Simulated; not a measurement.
## Se_N in GaN (P6_3mc), charge −1

Wanted: the geometry of Se_N at charge −1 in GaN (P6_3mc), and the states that it brings. We take a cell of 72 host atoms with 1 N taken out and 1 Se put in.

Main program and level: unnamed code; plane-wave PAW DFT, r2SCAN; relaxation and single points of a defect supercell at fixed charge in a uniform background.

## (1) The starting structure

The cell holds 72 atoms: 36 Ga, 35 N and 1 Se. Its edges and angles: a = 9.550 Å, b = 9.550 Å, c = 10.368 Å, α = 90.0°, β = 90.0°, γ = 120.0°. It derives from GaN (space group P6_3mc). Nearest the centre at fractional (0.556, 0.444, 0.438): Se35 at 0.00 Å, Ga26 at 1.95 Å, Ga58 at 1.95 Å, Ga34 at 1.95 Å, Ga33 at 1.95 Å, N28 at 3.18 Å, N32 at 3.18 Å, N60 at 3.18 Å. The cell carries charge −1.

Structure file:

```xyz
72
Lattice="9.5498 0.0000 0.0000 -4.7749 8.2704 0.0000 0.0000 0.0000 10.3677" Properties=species:S:1:pos:R:3 pbc="T T T"
Ga    1.5916    0.9189    2.5873
Ga    0.0000    1.8379    5.1792
N     1.5916    0.9189    4.5405
N     0.0000    1.8379    1.9486
Ga    1.5916    0.9189    7.7711
Ga    0.0000    1.8379   10.3630
N     1.5916    0.9189    9.7243
N     0.0000    1.8379    7.1324
Ga    0.0000    3.6757    2.5873
Ga   -1.5916    4.5947    5.1792
N     0.0000    3.6757    4.5405
N    -1.5916    4.5947    1.9486
Ga    0.0000    3.6757    7.7711
Ga   -1.5916    4.5947   10.3630
N     0.0000    3.6757    9.7243
N    -1.5916    4.5947    7.1324
Ga   -1.5916    6.4325    2.5873
Ga   -3.1833    7.3515    5.1792
N    -1.5916    6.4325    4.5405
N    -3.1833    7.3515    1.9486
Ga   -1.5916    6.4325    7.7711
Ga   -3.1833    7.3515   10.3630
N    -1.5916    6.4325    9.7243
N    -3.1833    7.3515    7.1324
Ga    4.7749    0.9189    2.5873
Ga    3.1833    1.8379    5.1792
N     4.7749    0.9189    4.5405
N     3.1833    1.8379    1.9486
Ga    4.7749    0.9189    7.7711
Ga    3.1833    1.8379   10.3630
N     4.7749    0.9189    9.7243
N     3.1833    1.8379    7.1324
Ga    3.1833    3.6757    2.5873
Ga    1.5916    4.5947    5.1792
Se    3.1833    3.6757    4.5405
N     1.5916    4.5947    1.9486
Ga    3.1833    3.6757    7.7711
Ga    1.5916    4.5947   10.3630
N     3.1833    3.6757    9.7243
N     1.5916    4.5947    7.1324
Ga    1.5916    6.4325    2.5873
Ga    0.0000    7.3515    5.1792
N     1.5916    6.4325    4.5405
N     0.0000    7.3515    1.9486
Ga    1.5916    6.4325    7.7711
Ga    0.0000    7.3515   10.3630
N     1.5916    6.4325    9.7243
N     0.0000    7.3515    7.1324
Ga    7.9582    0.9189    2.5873
Ga    6.3665    1.8379    5.1792
N     7.9582    0.9189    4.5405
N     6.3665    1.8379    1.9486
Ga    7.9582    0.9189    7.7711
Ga    6.3665    1.8379   10.3630
N     7.9582    0.9189    9.7243
N     6.3665    1.8379    7.1324
Ga    6.3665    3.6757    2.5873
Ga    4.7749    4.5947    5.1792
N     6.3665    3.6757    4.5405
N     4.7749    4.5947    1.9486
Ga    6.3665    3.6757    7.7711
Ga    4.7749    4.5947   10.3630
N     6.3665    3.6757    9.7243
N     4.7749    4.5947    7.1324
Ga    4.7749    6.4325    2.5873
Ga    3.1833    7.3515    5.1792
N     4.7749    6.4325    4.5405
N     3.1833    7.3515    1.9486
Ga    4.7749    6.4325    7.7711
Ga    3.1833    7.3515   10.3630
N     4.7749    6.4325    9.7243
N     3.1833    7.3515    7.1324
```

Screening for the image-charge correction: ε∞ = (5.83, 5.83, 6.02), ε0 = (10.10, 10.10, 11.19), computed on the host (DFPT, PBEsol, on the r2SCAN cell), and a cell off the functional's own equilibrium shifts the ionic part.

The cell's shortest repeat is 9.5 Å.

Spin is on, and the cell's moment is fixed at 2 μB.

## (2) Geometry, r2SCAN

Random displacements of about 0.05 Å break the site symmetry at the start, so that the relaxation can reach a distorted minimum if there is one. Forces are taken at one point at (¼, ¼, ¼). The cell holds 1 electron more than the neutral one, with a uniform background that keeps it neutral on the whole. The moment is locked at 2 μB to get this spin state; other moments, where tried, are runs of their own.

Input file qm1_M2.relax/input.yaml:

```yaml
crystal:
  lattice:
    - [3.18327254, 0.0, 0.0]
    - [-1.59163627, 2.75679489, 0.0]
    - [0.0, 0.0, 5.18383161]
  atoms:
    - { symbol: Ga, position: [0.66666667, 0.33333333, 0.49910624] }
    - { symbol: Ga, position: [0.33333333, 0.66666667, 0.99910624] }
    - { symbol: "N", position: [0.66666667, 0.33333333, 0.87589376] }
    - { symbol: "N", position: [0.33333333, 0.66666667, 0.37589376] }
  supercell: [3, 3, 2]
  defects: [{ substitution: { at: 34, symbol: Se } }]
total_charge: -1
basis:
  ecutwfc: 500
  xc_grid: 2
hamiltonian:
  xc: r2scan
  pseudopotentials: { kind: paw, paw: { folder: soft_1 } }
kpoints:
  mp_grid: { grid: [1, 1, 1], shift: [0.25, 0.25, 0.25] }
magnetization:
  spin_polarized: true
  initial_magnetization: 2
  spin_locking: { lock_magnetization: hard }
scf:
  occupations: { method: fixed }
  max_iter: 100
output:
  forces: true
  charged_corrections: { epsilon: [5.83, 5.83, 6.02], static_epsilon: [10.1, 10.1, 11.19] }
relax:
  f_tol: 0.02
  max_steps: 80
  random_displacement: { amplitude: 0.05, seed: 8574 }
checkpoint:
  write: "../qm1_M2.relax.run"
  compress: false
  write_wavefunctions: true
  write_every: 100000
```

On the command line:

```sh
$ dft run input.yaml --threads 8 --pin off --max-ram 15073MiB --backend cpu --events-out ev --progress --plain --runs-dir out
```

Numbers of over 12 decimals in the logs are rounded to 6 here.

The program printed:

```text
[... repeated set-up lines and file paths are left out, and long positions are rounded to six places ...]
Warning: This run holds its total moment fixed (magnetization.spin_locking.lock_magnetization: hard) and mixes its density by anderson or broyden (scf.mixing.algorithm, typed or taken by auto). [...]
Engine: dft, aarch64-unknown-linux-gnu
Pseudopotentials: kind: paw
Pseudopotential: Ga, paw, valence charge 13, recommended cutoff 500 eV (meta_gga), soft_1/Ga.paw
Pseudopotential: N, paw, valence charge 5, recommended cutoff 500 eV (meta_gga), soft_1/N.paw
Pseudopotential: Se, paw, valence charge 16, recommended cutoff 500 eV (meta_gga), soft_1/Se.paw
Functional definition: r2SCAN
  parameter k0 = 0.174
  parameter k1 = 0.065
  parameter a1 = 4.9479
  exchange = r2scan_x(k0 = k0, k1 = k1, a1 = a1)
  correlation = r2scan_c
Crystal: 72 atoms, lattice volume = 818.845 Å³
Basis set: ecut = 500 eV, 20899 PW (Γ), exchange–correlation on 144×144×160 points (8 copies of the dense FFT grid, shifted against one another)
Bands: 403, of which v1, the nominal top of the filled ones, is band 330 counted from 1 (329 counted from 0)
Symmetry: 1 space group operations
k-points: 1
Non-local potential: Ga, projectors of the file, l = 0: 2, l = 1: 2, l = 2: 3, l = 3: 1
Non-local potential: N, projectors of the file, l = 0: 2, l = 1: 2, l = 2: 1
Non-local potential: Se, projectors of the file, l = 0: 2, l = 1: 2, l = 2: 3, l = 3: 1
PAW form: soft (Blöchl's): semilocal exchange-correlation on the pseudo side does not see the compensation charge
PAW frozen core: Ga, regenerated for the run's functional (the file was generated under x = pbe(κ = 0.804, μ = 0.219515), c = pbe(β = 0.066725))
PAW frozen core: N, regenerated for the run's functional (the file was generated under x = pbe(κ = 0.804, μ = 0.219515), c = pbe(β = 0.066725))
PAW frozen core: Se, regenerated for the run's functional (the file was generated under x = pbe(κ = 0.804, μ = 0.219515), c = pbe(β = 0.066725))
PAW one-centre angular grid: Ga, 590 points (default); XC on 160 Gauss nodes
PAW one-centre angular grid: N, 302 points (default); XC on 160 Gauss nodes
PAW one-centre angular grid: Se, 590 points (default); XC on 160 Gauss nodes
Initial density: superposition of atomic densities (chi_scale 0.1, normalization cell, long waves kept (reshape's long-wave potential 0.14 eV rms))
Starting moments: Σ|m| = 2 μB on 72 of 72 sites
Initial wavefunctions: pseudopotential atomic-orbital guess
Functional: x = r2scan, c = r2scan; τ floored in thin density (d = 2e-4 eV/Å³)
SCF iter   1: F=—  HF=-155431.745255 eV  |F-HF|=—  |Δ(HF+E_count)|=         —  Δρ=5.65e-2 (↑5.36e-2 ↓5.65e-2)  dr2=8.49e1  dr2_τ=2.57e0  dr2_m=8.47e-2  M=2.000 μB ∫|m|=2.063 μB  β_m=1.20  ethr=3.10e-3  ⟨swp⟩=5.0  Hψ=2175  notcnv=0  defer=134
preconditioner: auto → Resta (q_TF=auto, 2.632 Å⁻¹)  ε∞=4.4  [insulator: Δε(μ)=0.163 eV  Ē_g=17.820 eV  n_scr=242 (ndim 8)  ℏωp=33.1 eV  f_vac=0.000  ε∞_Penn≈4.4]
spin=Collinear: Resta preconditioning applied to the charge; magnetization (m = ρ↑ − ρ↓) channel mixes plain (no charge-response kernel on spin).
SCF iter   2: F=—  HF=-155418.605778 eV  |F-HF|=—  |Δ(HF+E_count)|=    1.31e1  Δρ=3.52e-2 (↑3.52e-2 ↓3.45e-2)  dr2=2.96e1  dr2_τ=1.29e-1  dr2_m=3.10e-3  M=2.000 μB ∫|m|=2.158 μB  β_m=1.20  ethr=3.10e-3  ⟨swp⟩=2.0  Hψ=1318  notcnv=0  defer=128  κ⁻¹=1.0e0(r=1)
SCF iter   3: F=—  HF=-155416.754649 eV  |F-HF|=—  |Δ(HF+E_count)|=    1.85e0  Δρ=1.69e-2 (↑1.66e-2 ↓1.69e-2)  dr2=4.95e0  dr2_τ=3.00e-2  dr2_m=1.50e-2  M=2.000 μB ∫|m|=2.177 μB  β_m=1.20  ethr=3.10e-3  ⟨swp⟩=2.0  Hψ=908  notcnv=0  defer=134  κ⁻¹=7.9e-2(r=2)
SCF iter   4: F=—  HF=-155416.897820 eV  |F-HF|=—  |Δ(HF+E_count)|=   1.43e-1  Δρ=1.02e-2 (↑1.02e-2 ↓9.89e-3)  dr2=1.95e0  dr2_τ=1.55e-2  dr2_m=3.10e-3  M=2.000 μB ∫|m|=2.159 μB  β_m=1.20  ethr=7.50e-4  ⟨swp⟩=2.0  Hψ=1000  notcnv=0  defer=139  κ⁻¹=1.2e-2(r=3)
SCF iter   5: F=—  HF=-155416.806592 eV  |F-HF|=—  |Δ(HF+E_count)|=   9.12e-2  Δρ=2.40e-3 (↑2.27e-3 ↓2.40e-3)  dr2=1.40e-1  dr2_τ=1.20e-3  dr2_m=6.42e-3  M=2.000 μB ∫|m|=2.180 μB  β_m=1.20  ethr=2.96e-4  ⟨swp⟩=3.0  Hψ=1343  notcnv=0  defer=142  κ⁻¹=1.6e-3(r=4)
SCF iter   6: F=—  HF=-155416.861064 eV  |F-HF|=—  |Δ(HF+E_count)|=   5.45e-2  Δρ=1.72e-3 (↑1.47e-3 ↓1.72e-3)  dr2=5.47e-2  dr2_τ=2.86e-4  dr2_m=6.33e-4  M=2.000 μB ∫|m|=2.161 μB  β_m=1.20  ethr=2.13e-5  ⟨swp⟩=3.0  Hψ=1447  notcnv=0  defer=142  κ⁻¹=6.8e-4(r=5)
SCF iter   7: F=—  HF=-155416.881885 eV  |F-HF|=—  |Δ(HF+E_count)|=   2.08e-2  Δρ=1.09e-3 (↑1.09e-3 ↓9.70e-4)  dr2=1.94e-2  dr2_τ=1.06e-4  dr2_m=2.45e-4  M=2.000 μB ∫|m|=2.158 μB  β_m=1.20  ethr=8.29e-6  ⟨swp⟩=2.5  Hψ=1435  notcnv=0  defer=142  κ⁻¹=2.1e-4(r=6)
SCF iter   8: F=—  HF=-155416.892389 eV  |F-HF|=—  |Δ(HF+E_count)|=   1.05e-2  Δρ=4.85e-4 (↑4.59e-4 ↓4.85e-4)  dr2=4.39e-3  dr2_τ=1.87e-5  dr2_m=4.57e-5  M=2.000 μB ∫|m|=2.160 μB  β_m=1.20  ethr=2.93e-6  ⟨swp⟩=3.0  Hψ=1333  notcnv=0  defer=142  κ⁻¹=4.1e-5(r=7)
SCF iter   9: F=—  HF=-155416.893634 eV  |F-HF|=—  |Δ(HF+E_count)|=   1.25e-3  Δρ=2.57e-4 (↑2.56e-4 ↓2.57e-4)  dr2=1.48e-3  dr2_τ=4.92e-6  dr2_m=9.68e-6  M=2.000 μB ∫|m|=2.159 μB  β_m=1.20  ethr=6.65e-7  ⟨swp⟩=2.0  Hψ=1460  notcnv=0  defer=142  κ⁻¹=1.7e-5(r=8)
SCF iter  10: F=—  HF=-155416.893779 eV  |F-HF|=—  |Δ(HF+E_count)|=   1.45e-4  Δρ=8.02e-5 (↑7.64e-5 ↓8.02e-5)  dr2=1.45e-4  dr2_τ=1.11e-6  dr2_m=1.04e-5  M=2.000 μB ∫|m|=2.159 μB  β_m=1.20  ethr=2.25e-7  ⟨swp⟩=2.0  Hψ=1328  notcnv=0  defer=142  κ⁻¹=6.4e-6(r=8)
SCF iter  11: F=—  HF=-155416.893860 eV  |F-HF|=—  |Δ(HF+E_count)|=   8.03e-5  Δρ=5.42e-5 (↑5.42e-5 ↓4.19e-5)  dr2=6.16e-5  dr2_τ=3.89e-7  dr2_m=3.63e-6  M=2.000 μB ∫|m|=2.158 μB  β_m=1.20  ethr=2.20e-8  ⟨swp⟩=3.0  Hψ=1337  notcnv=0  defer=142  κ⁻¹=1.5e-5(r=8)
SCF iter  12: F=—  HF=-155416.893893 eV  |F-HF|=—  |Δ(HF+E_count)|=   3.31e-5  Δρ=4.19e-5 (↑4.19e-5 ↓3.27e-5)  dr2=4.02e-5  dr2_τ=2.19e-7  dr2_m=1.17e-6  M=2.000 μB ∫|m|=2.158 μB  β_m=1.20  ethr=9.33e-9  ⟨swp⟩=3.0  Hψ=1327  notcnv=0  defer=142  κ⁻¹=1.9e-6(r=8)
SCF iter  13: F=—  HF=-155416.893922 eV  |F-HF|=—  |Δ(HF+E_count)|=   2.93e-5  Δρ=2.13e-5 (↑2.13e-5 ↓2.12e-5)  dr2=8.75e-6  dr2_τ=7.30e-8  dr2_m=1.45e-7  M=2.000 μB ∫|m|=2.158 μB  β_m=1.20  ethr=1.52e-9  ⟨swp⟩=2.0  Hψ=2754  notcnv=0  κ⁻¹=2.5e-5(r=8)
SCF iter  14: F=-155416.893937 eV  HF=-155416.893935 eV  |F-HF|=2.68e-6  |Δ(HF+E_count)|=   1.24e-5  Δρ=1.21e-5 (↑1.21e-5 ↓1.20e-5)  dr2=2.21e-6  dr2_τ=1.79e-8  dr2_m=3.98e-8  M=2.000 μB ∫|m|=2.158 μB  ethr=1.33e-9  ⟨swp⟩=3.0  Hψ=2134  notcnv=0
SCF 1 converged in 14 iterations: F = -155416.893937 eV  dr2 = 2.21e-6
[...]
SCF iter   3: F=—  HF=-155426.810861 eV  |F-HF|=—  |Δ(HF+E_count)|=   3.48e-5  Δρ=8.17e-5 (↑7.58e-5 ↓8.17e-5)  dr2=7.77e-5  dr2_τ=2.37e-7  dr2_m=3.05e-7  M=2.000 μB ∫|m|=2.244 μB  β_m=1.20  ethr=4.12e-8  ⟨swp⟩=2.0  Hψ=1113  notcnv=0  defer=135  κ⁻¹=1.4e-1(r=2)
SCF iter   4: F=—  HF=-155426.811371 eV  |F-HF|=—  |Δ(HF+E_count)|=   5.10e-4  Δρ=1.71e-5 (↑1.71e-5 ↓1.59e-5)  dr2=7.29e-6  dr2_τ=3.47e-8  dr2_m=7.79e-8  M=2.000 μB ∫|m|=2.244 μB  β_m=1.20  ethr=1.18e-8  ⟨swp⟩=2.0  Hψ=1331  notcnv=0  defer=135  κ⁻¹=7.2e-3(r=3)
SCF iter   5: F=—  HF=-155426.811374 eV  |F-HF|=—  |Δ(HF+E_count)|=   3.35e-6  Δρ=1.03e-5 (↑9.94e-6 ↓1.03e-5)  dr2=2.89e-6  dr2_τ=1.19e-8  dr2_m=2.18e-8  M=2.000 μB ∫|m|=2.244 μB  β_m=1.20  ethr=1.11e-9  ⟨swp⟩=2.0  Hψ=1252  notcnv=0  defer=135  κ⁻¹=3.0e-3(r=4)
SCF iter   6: F=—  HF=-155426.811376 eV  |F-HF|=—  |Δ(HF+E_count)|=   1.88e-6  Δρ=5.67e-6 (↑5.59e-6 ↓5.67e-6)  dr2=9.35e-7  dr2_τ=3.59e-9  dr2_m=1.08e-8  M=2.000 μB ∫|m|=2.244 μB  β_m=1.20  ethr=4.38e-10  ⟨swp⟩=2.0  Hψ=1251  notcnv=0  defer=135  κ⁻¹=6.3e-4(r=5)
SCF iter   7: F=—  HF=-155426.811376 eV  |F-HF|=—  |Δ(HF+E_count)|=   2.66e-7  Δρ=3.15e-6 (↑3.15e-6 ↓2.75e-6)  dr2=2.52e-7  dr2_τ=8.96e-10  dr2_m=2.29e-9  M=2.000 μB ∫|m|=2.244 μB  β_m=1.20  ethr=1.42e-10  ⟨swp⟩=2.0  Hψ=1253  notcnv=0  defer=135  κ⁻¹=2.6e-4(r=6)
SCF iter   8: F=-155426.811376 eV  HF=-155426.811376 eV  |F-HF|=3.46e-8  |Δ(HF+E_count)|=   3.52e-8  Δρ=8.76e-7 (↑8.33e-7 ↓8.76e-7)  dr2=2.21e-8  dr2_τ=1.06e-10  dr2_m=2.63e-10  M=2.000 μB ∫|m|=2.244 μB  ethr=1.52e-11  ⟨swp⟩=3.0  Hψ=2134  notcnv=0
SCF 9 converged in 8 iterations: F = -155426.811376 eV  dr2 = 2.21e-8
relax step   9: F+E_penalty+E_count = -155426.81137620 eV  Δ(F+E_penalty+E_count) = -4.959e-4 eV  max|allowed force component| = 1.109e-2 eV/Å  Δτ_max = 0.0052 Å  (8 SCF iters, accepted)
NSCF: frozen V_eff on 1 k-points
the band table was solved once a step of the walk had ended and its energy, with any forces and stress, was formed, with the checks that follow a solve (3021 applications of the Hamiltonian). They found nothing against the state; [...]
iter 1 solved again at ethr=3.36e-12 eV; its pass at ethr=3.10e-3 eV (dr2=2.21e-8 eV) is discarded
SCF iter   1: F=—  HF=-155426.811376 eV  |F-HF|=—  |Δ(HF+E_count)|=         —  Δρ=8.76e-7 (↑8.33e-7 ↓8.76e-7)  dr2=2.21e-8  dr2_τ=1.06e-10  dr2_m=2.63e-10  M=2.000 μB ∫|m|=2.244 μB  β_m=1.20  ethr=3.36e-12  ⟨swp⟩=2.0  Hψ=2715  notcnv=0
SCF iter   2: F=-155426.811376 eV  HF=-155426.811376 eV  |F-HF|=2.09e-8  |Δ(HF+E_count)|=   2.13e-8  Δρ=6.07e-7 (↑6.01e-7 ↓6.07e-7)  dr2=1.17e-8  dr2_τ=4.49e-11  dr2_m=2.50e-11  M=2.000 μB ∫|m|=2.244 μB  ethr=3.35e-12  ⟨swp⟩=2.5  Hψ=1476  notcnv=0
SCF 10 converged in 2 iterations: F = -155426.811376 eV  dr2 = 1.17e-8
NSCF: frozen V_eff on 1 k-points
the band table was solved once a step of the walk had ended and its energy, with any forces and stress, was formed, with the checks that follow a solve (2251 applications of the Hamiltonian). They found nothing against the state; [...]
SCF converged after 2 iterations
Stability not checked: this state was not tested for a lower state beside it, because the mixer in use, unlike msr1, does not test its closes by its own steps (another_mixer; see scf.mixing.algorithm and scf.lower_state_search)
Magnetization: 2.0000 μB (331.0000 up, 329.0000 down)
Absolute magnetization: 2.2386 μB (∫|ρ↑−ρ↓|, with the PAW one-centre terms)
Spin contamination: 0.0076 ħ² per cell (⟨S²⟩ above its minimum at these occupations)
Per-site moments (μB) at R_I (Å): [(0.00307375, 0.792002), (0.00327201, 0.789989), (0.069406, 0.789989), [... 69 left out ...]
Free energy (F): -155426.811376 eV
Harris-Foulkes:  -155426.811376 eV  (|F-HF|=2.09e-8)
Internal energy: -155426.811376 eV  (E = F + TS)
E sigma→0 (E₀):  -155426.811376 eV
Fermi energy:    13.076059 (↑ 13.076059, ↓ 9.545417) eV
--- Per-component energies (eV) ---
  E_band       = -755.388023
  E_kinetic    = 8686.375841
  E_local      = -52823.824869  (includes V_loc(G=0)·N_el)
  E_nonlocal   = -2298.452513
  E_hartree    = 33467.967515
  E_xc         = -4217.546935
  E_vxc        = -5090.195843  (∫ρ·V_xc dr)
  E_paw        = -79097.043288  (= ΣΔE_a)
  E_vpaw       = -16441.958026  (= ΣTr[D̂ρ^β])
  E_aug_tail   = 0.000977  (compensation charges beyond the density's cutoff)
  E_vtau       = 276.732471  (kinetic-family band-sum trace: ∫τ·v_τ [+ j·A + Jᵃ·Aᵃ] dr)
  E_ewald      = -59117.978224
  E_core_change = -26.309880  (= ΣΔE_core)
  E_smearing   = -0.000000  (= −TS)
  E_closure    = -0.000000  (closes the sum)
  E_deformation_potential = -18.352694  (in the stress; not in F)
  Σ components = -155426.811376   (vs F -155426.811376, Δ=0.00e0)
--- Forces (eV/Å), atoms counted from 1 ---
  atom   1  Ga    -0.00293427    -0.00060289     0.00102027
  atom   2  Ga    -0.00116211     0.00087892     0.00172731
  [... 23 atoms left out ...]
  atom  26  Ga    -0.00265793     0.00137110     0.00266697
  [... 1 atom left out ...]
  atom  28  N     -0.00058035    -0.00289586    -0.00616190
  [... 3 atoms left out ...]
  atom  32  N      0.00159790    -0.00583044    -0.01104752
  atom  33  Ga    -0.00293387     0.00030218     0.00624412
  atom  34  Ga    -0.00598966    -0.00008094     0.00621593
  atom  35  Se    -0.00391195     0.00180795     0.00561005
  atom  36  N     -0.00366935     0.00087841    -0.00208326
  [... 21 atoms left out ...]
  atom  58  Ga     0.00414695     0.00287403     0.00446455
  [... 1 atom left out ...]
  atom  60  N      0.00385251     0.00067881    -0.00806916
  [... 3 atoms left out ...]
  atom  64  N      0.00250700    -0.00040725    -0.00739074
  [... 8 atoms left out ...]
  max |Σ_I F_I| component: 2.72e-3 eV/Å
--- Charged-cell corrections in eV (Makov–Payne, q = -1.000 e, ε = [10.100, 10.100, 11.190]) ---
  F (periodic)     = -155426.811376  (uncorrected; the corrections below are reported, never added to it)
  E_corr1          = +0.209877  (monopole, q²α_M/2ε̄L, of the cell on which ε is isotropic)
  F Makov-Payne    = -155426.601499  (F + E_corr1; no measured alignment; for a localised charge, not one spread in a band: unchecked)
  no potential alignment in this run, which stands beside a crystal: run the host's input off dft write-host-input, and read the two finished runs by dft place-levels (neither reads a slab, a wire or a sheet, whose cell leaves a vacuum)
--- Band table (eV) ---
  k-point 0 ↑: bands = ["-37.6007", "-37.5948", "-37.5792", "-37.5740", [... 395 left out ...] "18.9699", "19.0567", "19.1390", "19.2388"]
  k-point 0 ↓: bands = ["-37.6020", "-37.5959", "-37.5810", "-37.5759", [... 395 left out ...] "19.0234", "19.1013", "19.1958", "19.2806"]
--- Relaxed structure (9 steps of the walk, 8 accepted, 0 SCFs on fresh bases) ---
  F+E_penalty+E_count = -155426.81137620 eV   max|allowed force component| = 1.109e-2 eV/Å
  atoms:
    - { symbol: Ga, position: [0.222327, 0.111657, 0.247780] }
    - { symbol: Ga, position: [0.111423, 0.223740, 0.498687] }
    [... 23 atoms left out ...]
    - { symbol: Ga, position: [0.413480, 0.160607, 0.517033] }
    [... 1 atom left out ...]
    - { symbol: N, position: [0.442926, 0.218159, 0.180580] }
    [... 3 atoms left out ...]
    - { symbol: N, position: [0.444026, 0.222762, 0.700561] }
    - { symbol: Ga, position: [0.557380, 0.444606, 0.219929] }
    - { symbol: Ga, position: [0.430379, 0.571599, 0.508994] }
    - { symbol: Se, position: [0.563770, 0.437488, 0.444250] }
    - { symbol: N, position: [0.443606, 0.558608, 0.184631] }
    [... 21 atoms left out ...]
    - { symbol: Ga, position: [0.840280, 0.588126, 0.516557] }
    [... 1 atom left out ...]
    - { symbol: N, position: [0.783837, 0.559210, 0.180627] }
    [... 3 atoms left out ...]
    - { symbol: N, position: [0.779623, 0.558273, 0.700137] }
    [... 8 atoms left out ...]
```

Run time: 5.5 min. Hardware: 8 threads of Arm Neoverse V2, shared host; peak memory 5.1 GiB; 42 min of CPU time.

Step by step:

```
step  energy less that of the first step (eV)  largest force component (eV/Å)
   1                                   0.0000                         13.2228
   2                                  -6.7187                          5.0296
   3                                  -9.3547                          1.0656
   4                                  -9.6955                          0.5570
   5                                  -9.8568                          0.6196
   6                                  -9.9090                          0.2114
   7                                  -9.7744                          0.5849
   8                                  -9.9169                          0.0501
   9                                  -9.9174                          0.0111
```

Relaxation step 7 was tried and not accepted.

The atoms that moved most (Å, from the sites as typed, ahead of the random displacement, the mean shift of all atoms taken out):

```
atom      dx      dy      dz  length
Ga26  -0.008  -0.517   0.183   0.548
Ga58   0.435   0.262   0.178   0.538
Ga33   0.010  -0.006  -0.306   0.306
Ga34  -0.218   0.125   0.099   0.270
Se35   0.105  -0.065   0.067   0.140
 N32  -0.013  -0.003   0.132   0.133
 N64  -0.002   0.015   0.128   0.129
 N27   0.089  -0.027  -0.079   0.122
```

The largest force component ends at 0.0111 eV/Å, within the tolerance of 0.02 eV/Å. The energy fell by 9.92 eV, counted from the randomly displaced start.

Neighbours of Se35 at the end:

```
atom  distance (Å)
Ga34         2.312
Ga33         2.328
Ga58         2.409
Ga26         2.414
 N27         3.146
 N59         3.148
Ga37         3.177
 N32         3.198
 N64         3.200
  N3         3.255
```

(Part 1 of 2 ends here.)

[Logs are printed without paths, hosts, clocks, repeated set-up lines and the standing remarks that a program may print on its own settings, such as how far it seeks lower states.]

[Hosts, paths, dates, database ids (printed as entryN), source tags and the programs' standing remarks are cut or masked in the printed files.]

[A defect's name tells the site on which it was built; relaxed atoms can leave that site.]

[For some hosts the program warned that the k-mesh of the response run may be too coarse for force constants and the static dielectric constant; such warnings are not shown here.]
